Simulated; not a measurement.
**Where V_Cl puts its levels in the gap of SrClF (P4/nmm)**

Wanted: the transition levels of a vacancy in SrClF (P4/nmm), from a cell of 24 host atoms with 1 Cl taken out.

Method: place-levels on PBEsol runs: charge-transition levels and formation energies with image-charge correction and potential alignment at the atomic sites; PAW set soft_1.

### Step 1. The starting structure

The cell holds 23 atoms: 8 Sr, 7 Cl and 8 F. Its edges and angles: a = 9.010 Å, b = 9.010 Å, c = 9.010 Å, α = 126.1°, β = 126.1°, γ = 79.8°. It derives from SrClF (space group P4/nmm). Nearest the centre at fractional (0.822, 0.572, 0.750): Sr7 at 3.06 Å, Sr4 at 3.08 Å, Sr2 at 3.08 Å, Sr3 at 3.08 Å, Sr1 at 3.08 Å, F19 at 3.20 Å, F21 at 3.20 Å, F17 at 3.20 Å.

Screening for the image-charge correction: ε∞ = (3.01, 3.01, 2.95), ε0 = (8.94, 8.94, 8.62), from a response run on this crystal (DFPT, PBEsol) at that run's own cell.

The cell's shortest repeat is 8.2 Å.

### Step 2. What was run first

Levels follow from differences of total energies between charge states, each relaxed by itself.

Random displacements of about 0.05 Å break the site symmetry at the start, so that the relaxation can reach a distorted minimum if there is one. Forces are taken at the zone centre alone. The cell holds 1 electron more than the neutral one, with a uniform background that keeps it neutral on the whole.

The sampling was tested on the host first: at the k-points planned (1x1x1 Gamma-centred) its energy lies 0.022 eV an atom from the dense-mesh value, so the final energies take a denser sampling.

One state's input; the others differ in charge, spin, start and seed, and in occupations where the table says so.

qm1.relax/input.yaml

```yaml
crystal:
  lattice:
    - [-4.08544465, 4.08544465, 6.91312049]
    - [4.08544465, -4.08544465, 6.91312049]
    - [4.08544465, 4.08544465, -6.91312049]
  atoms:
    - { symbol: Sr, position: [0.14934499, 0.39934499, 0.75] }
    - { symbol: Sr, position: [0.14934499, 0.89934499, 0.25] }
    - { symbol: Sr, position: [0.64934499, 0.39934499, 0.25] }
    - { symbol: Sr, position: [0.64934499, 0.89934499, 0.75] }
    - { symbol: Sr, position: [0.10065501, 0.35065501, 0.25] }
    - { symbol: Sr, position: [0.10065501, 0.85065501, 0.75] }
    - { symbol: Sr, position: [0.60065501, 0.35065501, 0.75] }
    - { symbol: Sr, position: [0.60065501, 0.85065501, 0.25] }
    - { symbol: Cl, position: [0.32180771, 0.07180771, 0.75] }
    - { symbol: Cl, position: [0.32180771, 0.57180771, 0.25] }
    - { symbol: Cl, position: [0.82180771, 0.07180771, 0.25] }
    - { symbol: Cl, position: [0.82180771, 0.57180771, 0.75] }
    - { symbol: Cl, position: [0.42819229, 0.17819229, 0.25] }
    - { symbol: Cl, position: [0.42819229, 0.67819229, 0.75] }
    - { symbol: Cl, position: [0.92819229, 0.17819229, 0.75] }
    - { symbol: Cl, position: [0.92819229, 0.67819229, 0.25] }
    - { symbol: F, position: [0.25, 0.25, 0.5] }
    - { symbol: F, position: [0.25, 0.75, 0.0] }
    - { symbol: F, position: [0.75, 0.25, 0.0] }
    - { symbol: F, position: [0.75, 0.75, 0.5] }
    - { symbol: F, position: [0.0, 0.0, 0.0] }
    - { symbol: F, position: [0.0, 0.5, 0.5] }
    - { symbol: F, position: [0.5, 0.0, 0.5] }
    - { symbol: F, position: [0.5, 0.5, 0.0] }
  supercell: [1, 1, 1]
  defects: [{ vacancy: 11 }]
total_charge: -1
basis:
  ecutwfc: 420
  xc_grid: 2
hamiltonian:
  xc: pbesol
  pseudopotentials: { kind: paw, paw: { folder: soft_1 }, xc_functional: pbe }
kpoints:
  mp_grid: { grid: [1, 1, 1] }
scf:
  occupations: { method: fixed }
  max_iter: 60
output:
  forces: true
  charged_corrections: { epsilon: [3.01, 3.01, 2.95], static_epsilon: [8.94, 8.94, 8.62] }
relax:
  f_tol: 0.01
  max_steps: 80
  random_displacement: { amplitude: 0.05, seed: 9440 }
checkpoint:
  write: "../qm1.relax.run"
  compress: false
  write_wavefunctions: true
  write_every: 100000
```

The run is started by

```sh
$ dft run input.yaml --threads 4 --pin off --max-ram 15073MiB --backend cpu --events-out ev --progress --plain --runs-dir out
```

The relaxed structure is kept and the sampling changed to a 2×2×2 shifted mesh.

The run of this state that the levels use, under PBEsol:

qm1.point/input.yaml

```yaml
crystal:
  checkpoint: "../qm1.relax.run"
  host: checkpoint
total_charge: -1
basis:
  ecutwfc: 420
  xc_grid: 2
hamiltonian:
  xc: pbesol
  pseudopotentials: { kind: paw, paw: { folder: soft_1 }, xc_functional: pbe }
kpoints:
  mp_grid: { grid: [2, 2, 2], shift: [0.5, 0.5, 0.5] }
scf:
  occupations: { method: fermi_dirac, width: 0.01 }
  max_iter: 60
output:
  forces: true
  eigenvalues: true
  charged_corrections:
    epsilon: [3.01, 3.01, 2.95]
    static_epsilon: [8.94, 8.94, 8.62]
    defect_position: [0.821808, 0.571808, 0.75]
  eigenstates: { localisation: true }
  populations: true
  band_densities: [{ bands: [v1, v1] }, { bands: [c1, c1] }]
  write_density: true
  write_potential: true
  volumetric_format: npy
  elf: true
checkpoint:
  read: "../qm1.relax.run"
  write: "../qm1.point.run"
  compress: false
  write_wavefunctions: false
  write_every: 100000
```

Relaxations under PBEsol at the zone centre alone; times on 4 threads of Arm Neoverse V2, shared host:

```csv
charge,moment (μB),occupations,outcome,steps,largest displacement against the far atoms (Å),time
−1,0,fixed,converged,4,0.06,4.6 s
0,1,fixed,converged,5,0.04,10 s
+1,0,fixed,converged,5,0.13,5.5 s
```

Single points under PBEsol at a 2×2×2 shifted mesh; times on 4 threads of Arm Neoverse V2, shared host:

```csv
charge,moment (μB),occupations,outcome,time
−1,0,fermi-dirac,converged,13 s
0,1,fermi-dirac,converged,26 s
+1,0,fermi-dirac,converged,9.4 s
```

Distances (Å) from the ideal centre to the nearest atoms after relaxation with PBEsol:

```csv
charge,moment (μB),1.,2.,3.,4.,5.,6.
−1,0,Sr 3.00,Sr 3.04,Sr 3.04,Sr 3.05,Sr 3.05,F 3.21
0,1,Sr 3.05,Sr 3.09,Sr 3.09,Sr 3.09,Sr 3.10,F 3.17
+1,0,Sr 3.10,F 3.11,F 3.11,F 3.12,F 3.12,Sr 3.15
```

### Step 3. Levels against the band edges, PBEsol, a 2×2×2 shifted mesh

A charged cell interacts with its images and the background, and its potential has another zero than the host's. place-levels removes the first by a point-charge model, screened by the static dielectric constant since the ions have relaxed around the charge, and the second by comparing potentials at atoms far from the defect.

The host is a run of the defect-free crystal in the same cutoffs, grids and k-points, so that basis and sampling errors cancel in part in the differences. Its band edges come from a run of the primitive cell that searches the zone for them. Chemical potentials are energies per atom of Cl (Cl2 molecule), run with the same functional and cutoff.

levels.point.yaml

```yaml
host:
  run: host.point.run
  levels_from: { run: edges.point.run }
states: [qm1.point.run, q0_M1.point.run, qp1.point.run]
geometry_from:
  qm1.point.run: qm1.relax.run
  q0_M1.point.run: q0_M1.relax.run
  qp1.point.run: qp1.relax.run
  host.point.run: host.relax.run
chemical_potentials:
  Cl:
    energy: -1060.712045
    dataset: "<sha256 of the dataset>"
epsilon: [3.01, 3.01, 2.95]
static_epsilon: [8.94, 8.94, 8.62]
vertical:
  - { from: qm1.point.run, to: qm1.point_neutral.run }
  - { from: qp1.point.run, to: qp1.point_neutral.run }
```

The run is started by

```sh
$ dft place-levels levels.point.yaml -- --threads 4 --pin off --max-ram 15073MiB
```

Numbers of over 12 decimals in the logs are rounded to 6 here.

Log:

```text
[... repeated set-up lines and file paths are left out, and long positions are rounded to six places ...]
(+1/0) 4.451 eV above the valence edge, 1.262 eV under the conduction edge
(0/-1) 5.632 eV above the valence edge, 0.081 eV under the conduction edge
formation energy of charge +1: +0.141 eV with the Fermi level at the valence edge
formation energy of charge 0: +4.592 eV with the Fermi level at the valence edge
formation energy of charge -1: +10.224 eV with the Fermi level at the valence edge
vertical -1 to 0: no energy, since no alignment is typed
  the change from vertical[0].from (qm1.point.run) to vertical[0].to (qm1.point_neutral.run): by its potential at epsilon [3.01, 3.01, 2.95] it stands at 0.828 0.578 0.749, with an rms radius of about 1.5 Å (0.9 0.9 0.7 Å across the planes of the cell's [...]
vertical +1 to 0: no energy, since no alignment is typed
  the change from vertical[1].from (qp1.point.run) to vertical[1].to (qp1.point_neutral.run): by its potential at epsilon [3.01, 3.01, 2.95] it stands at 0.832 0.583 0.748, with an rms radius of about 1.1 Å (0.7 0.7 0.5 Å across the planes of the cell's [...]
  edges by pbesol of host.levels_from (edges.point.run), its mesh sampled to repeats of 27.65 Å (the valence edge +0.029 eV and the conduction edge -0.223 eV from those of the host's own run), gap 5.713 eV; the host is sampled to repeats of 16.34 Å
  the defect's cells are sampled to repeats of 16.34 Å, like sampling
  charge +1: -41828.2182 eV with its correction of -0.179 eV, at epsilon [8.94, 8.94, 8.62], aligned at sites: -0.4832 eV, mean over 9 atomic sites at or beyond 4.09 Å from the host's site at [0.8214, 0.5714, 0.7500] by the defect at [0.8218, 0.5718, 0.7500], [...]
  charge 0: +0.000 eV for its dipole among its images, +0.000 omitted
  charge -1: -41808.5998 eV with its correction of +0.754 eV, at epsilon [8.94, 8.94, 8.62], aligned at sites: -0.4502 eV, mean over 9 atomic sites at or beyond 4.09 Å from the host's site at [0.8214, 0.5714, 0.7500] by the defect at [0.8218, 0.5718, 0.7500], [...]
  of states[2] (qp1.point.run): its alignment with the host at atomic sites is doubtful: the cell is too small to show whether the defect's potential has decayed: take a larger one
  of states[1] (q0_M1.point.run): its alignment with the host at atomic sites is doubtful: the cell is too small to show whether the defect's potential has decayed: take a larger one
  of states[0] (qm1.point.run): its alignment with the host at atomic sites is doubtful: the cell is too small to show whether the defect's potential has decayed: take a larger one
```

Run time: 0.21 s. Hardware: 4 threads of Arm Neoverse V2, shared host.

Under PBEsol the gap is 5.71 eV, (+1/0) 4.45, (0/−1) 5.63 eV.

Levels between the charges placed, in eV above the valence top:

```csv
,gap (eV),(+1/0),(0/−1)
PBEsol,5.71,4.45,5.63
```

Corrections by state:

```csv
charge,moment (μB),image terms and alignment (eV),band filling (eV),ε used,"over the lowest of its charge, as the program ranks them, band filling apart (eV)"
+1,0.0,-0.179,-,"principal values (8.62, 8.94, 8.94)",0.000
0,1.0,0.000,-,-,0.000
−1,0.0,0.754,-,"principal values (8.62, 8.94, 8.94)",0.000
```

The charged structures listed were also run neutral, and place-levels reads from each pair, by the potential or the spins, how wide the charge is by which they differ; that can be the carrier of either run.

```csv
charge,rms radius (Å),spread where it is widest against the cell (Å),wide from (Å),reading
+1,1.1,0.66,1.22,narrow
−1,1.5,0.95,1.22,narrow
```

The neutral runs of these pairs need not share the spin of the lowest neutral state, and very wide values only mean spread over the cell.

From the program's caveats on the states, each cut to its opening words:

- charge +1, 0 (1 μB), −1: its alignment with the host at atomic sites is doubtful: the cell is too small to show whether the defect's potential has decayed: take a larger one

Chemical potentials of the elements' reference phases, run alike. Formation energy by charge state (elemental references; gap 5.71 eV):

```csv
charge,at valence top (eV),at conduction bottom (eV),correction included (eV)
+1,0.14,5.85,-0.18
0,4.59,4.59,0.00
−1,10.22,4.51,0.75
```

(Fermi level (eV), lowest formation energy (eV)): (0.00, 0.14), (0.52, 0.66), (1.04, 1.18), (1.56, 1.70), (2.08, 2.22), (2.59, 2.74), (3.12, 3.26), (3.64, 3.78), (4.16, 4.30), (4.68, 4.59), (5.19, 4.59), (5.71, 4.51)

### Step 4. Effect of the sampling

The relaxations' own energies give the levels at their sampling, for comparison.

levels.relax_mesh.yaml

```yaml
host:
  run: host.relax.run
  levels_from: { run: edges.relax.run }
states: [qm1.relax.run, q0_M1.relax.run, qp1.relax.run]
chemical_potentials:
  Cl:
    energy: -1060.712045
    dataset: "<sha256 of the dataset>"
```

The run is started by

```sh
$ dft place-levels levels.relax_mesh.yaml -- --threads 4 --pin off --max-ram 15073MiB
```

Log:

```text
(+1/0) 4.174 eV above the valence edge, 1.539 eV under the conduction edge
(0/-1) 5.151 eV above the valence edge, 0.562 eV under the conduction edge
formation energy of charge +1: +0.023 eV with the Fermi level at the valence edge
formation energy of charge 0: +4.197 eV with the Fermi level at the valence edge
formation energy of charge -1: +9.348 eV with the Fermi level at the valence edge
  edges by pbesol of host.levels_from (edges.relax.run), its mesh sampled to repeats of 27.65 Å (the valence edge -0.034 eV and the conduction edge -0.014 eV from those of the host's own run), gap 5.713 eV; the host is sampled to repeats of 8.17 Å
[... the lines on each state left out ...]
```

Elapsed: 0.09 s, on 4 threads.

Levels between neighbouring charges, in eV above the valence top:

```csv
,gap (eV),(+1/0),(0/−1)
the zone centre alone,5.71,4.17,5.15
a 2×2×2 shifted mesh,5.71,4.45,5.63
```

Going from the zone centre alone to a 2×2×2 shifted mesh moves the levels that carry no band-filling term by up to 0.48 eV and formation energies against the elements by up to 0.88 eV.

### Step 5. place-levels, PBEsol, threads 1

The energy is taken again at a 2×2×2 shifted mesh, on the same structure.

qm1.s0/input.yaml

```yaml
crystal:
  checkpoint: "../qm1.relax.run"
  host: checkpoint
total_charge: -1
basis:
  ecutwfc: 420
  xc_grid: 2
hamiltonian:
  xc: pbesol
  pseudopotentials: { kind: paw, paw: { folder: soft_1 }, xc_functional: pbe }
kpoints:
  mp_grid: { grid: [2, 2, 2], shift: [0.5, 0.5, 0.5] }
scf:
  occupations: { method: fermi_dirac, width: 0.01 }
  max_iter: 60
output:
  forces: true
  eigenvalues: true
  charged_corrections:
    epsilon: [3.01, 3.01, 2.95]
    static_epsilon: [8.94, 8.94, 8.62]
    defect_position: [0.821808, 0.571808, 0.75]
checkpoint:
  write: "../qm1.s0.run"
  compress: false
  write_wavefunctions: false
  write_every: 100000
```

Wall time 41 s (1 thread); peak memory 0.72 GiB.

levels.s0.yaml

```yaml
host:
  run: host.s0.run
  levels_from: { run: edges.s0.run }
states: [qm1.s0.run, q0_M1.s0.run, qp1.s0.run]
geometry_from:
  qm1.s0.run: qm1.relax.run
  q0_M1.s0.run: q0_M1.relax.run
  qp1.s0.run: qp1.relax.run
  host.s0.run: host.relax.run
```

The run is started by

```sh
$ dft place-levels levels.s0.yaml -- --threads 1 --pin off --max-ram 15073MiB
```

Log:

```text
(+1/0) 4.451 eV above the valence edge, 1.262 eV under the conduction edge
(0/-1) 5.632 eV above the valence edge, 0.081 eV under the conduction edge
  edges by pbesol of host.levels_from (edges.s0.run), its mesh sampled to repeats of 27.65 Å (the valence edge +0.029 eV and the conduction edge -0.223 eV from those of the host's own run), gap 5.713 eV; the host is sampled to repeats of 16.34 Å
[... the lines on each state left out ...]
```

Elapsed: 0.13 s, on 1 thread.

Under PBEsol the gap is 5.71 eV, (+1/0) 4.45, (0/−1) 5.63 eV.

### Step 6. Placing the levels, PBEsol, threads 2

qm1.s1/input.yaml, as its differences from qm1.s0/input.yaml of step 5:

```diff
@@ -23,3 +23,3 @@
 checkpoint:
-  write: "../qm1.s0.run"
+  write: "../qm1.s1.run"
   compress: false
```

Elapsed: 21 s, on 2 threads; peak memory 0.9 GiB; 41 s of CPU time.

levels.s1.yaml

```yaml
host:
  run: host.s1.run
  levels_from: { run: edges.s1.run }
states: [qm1.s1.run, q0_M1.s1.run, qp1.s1.run]
geometry_from:
  qm1.s1.run: qm1.relax.run
  q0_M1.s1.run: q0_M1.relax.run
  qp1.s1.run: qp1.relax.run
  host.s1.run: host.relax.run
```

The run is started by

```sh
$ dft place-levels levels.s1.yaml -- --threads 2 --pin off --max-ram 15073MiB
```

Log:

```text
(+1/0) 4.451 eV above the valence edge, 1.262 eV under the conduction edge
(0/-1) 5.632 eV above the valence edge, 0.081 eV under the conduction edge
[...]
[... the lines on each state left out ...]
```

Wall time 0.13 s (2 threads).

Under PBEsol the gap is 5.71 eV, (+1/0) 4.45, (0/−1) 5.63 eV; the stage before (PBEsol) gave a gap of 5.71 eV and levels within 0.00 eV of these.

[end of part 1 of 2]

[Logs are printed without paths, hosts, clocks, repeated set-up lines and the standing remarks that a program may print on its own settings, such as how far it seeks lower states.]

[Hosts, paths, dates, database ids (printed as entryN), source tags and the programs' standing remarks are cut or masked in the printed files.]

[Where a table of states has a column of steps, it counts the stored structures, which are thinned; the runs took as many ionic steps or more.]

[A defect's name tells the site on which it was built; relaxed atoms can leave that site.]

[For some hosts the program warned that the k-mesh of the response run may be too coarse for force constants and the static dielectric constant; such warnings are not shown here.]
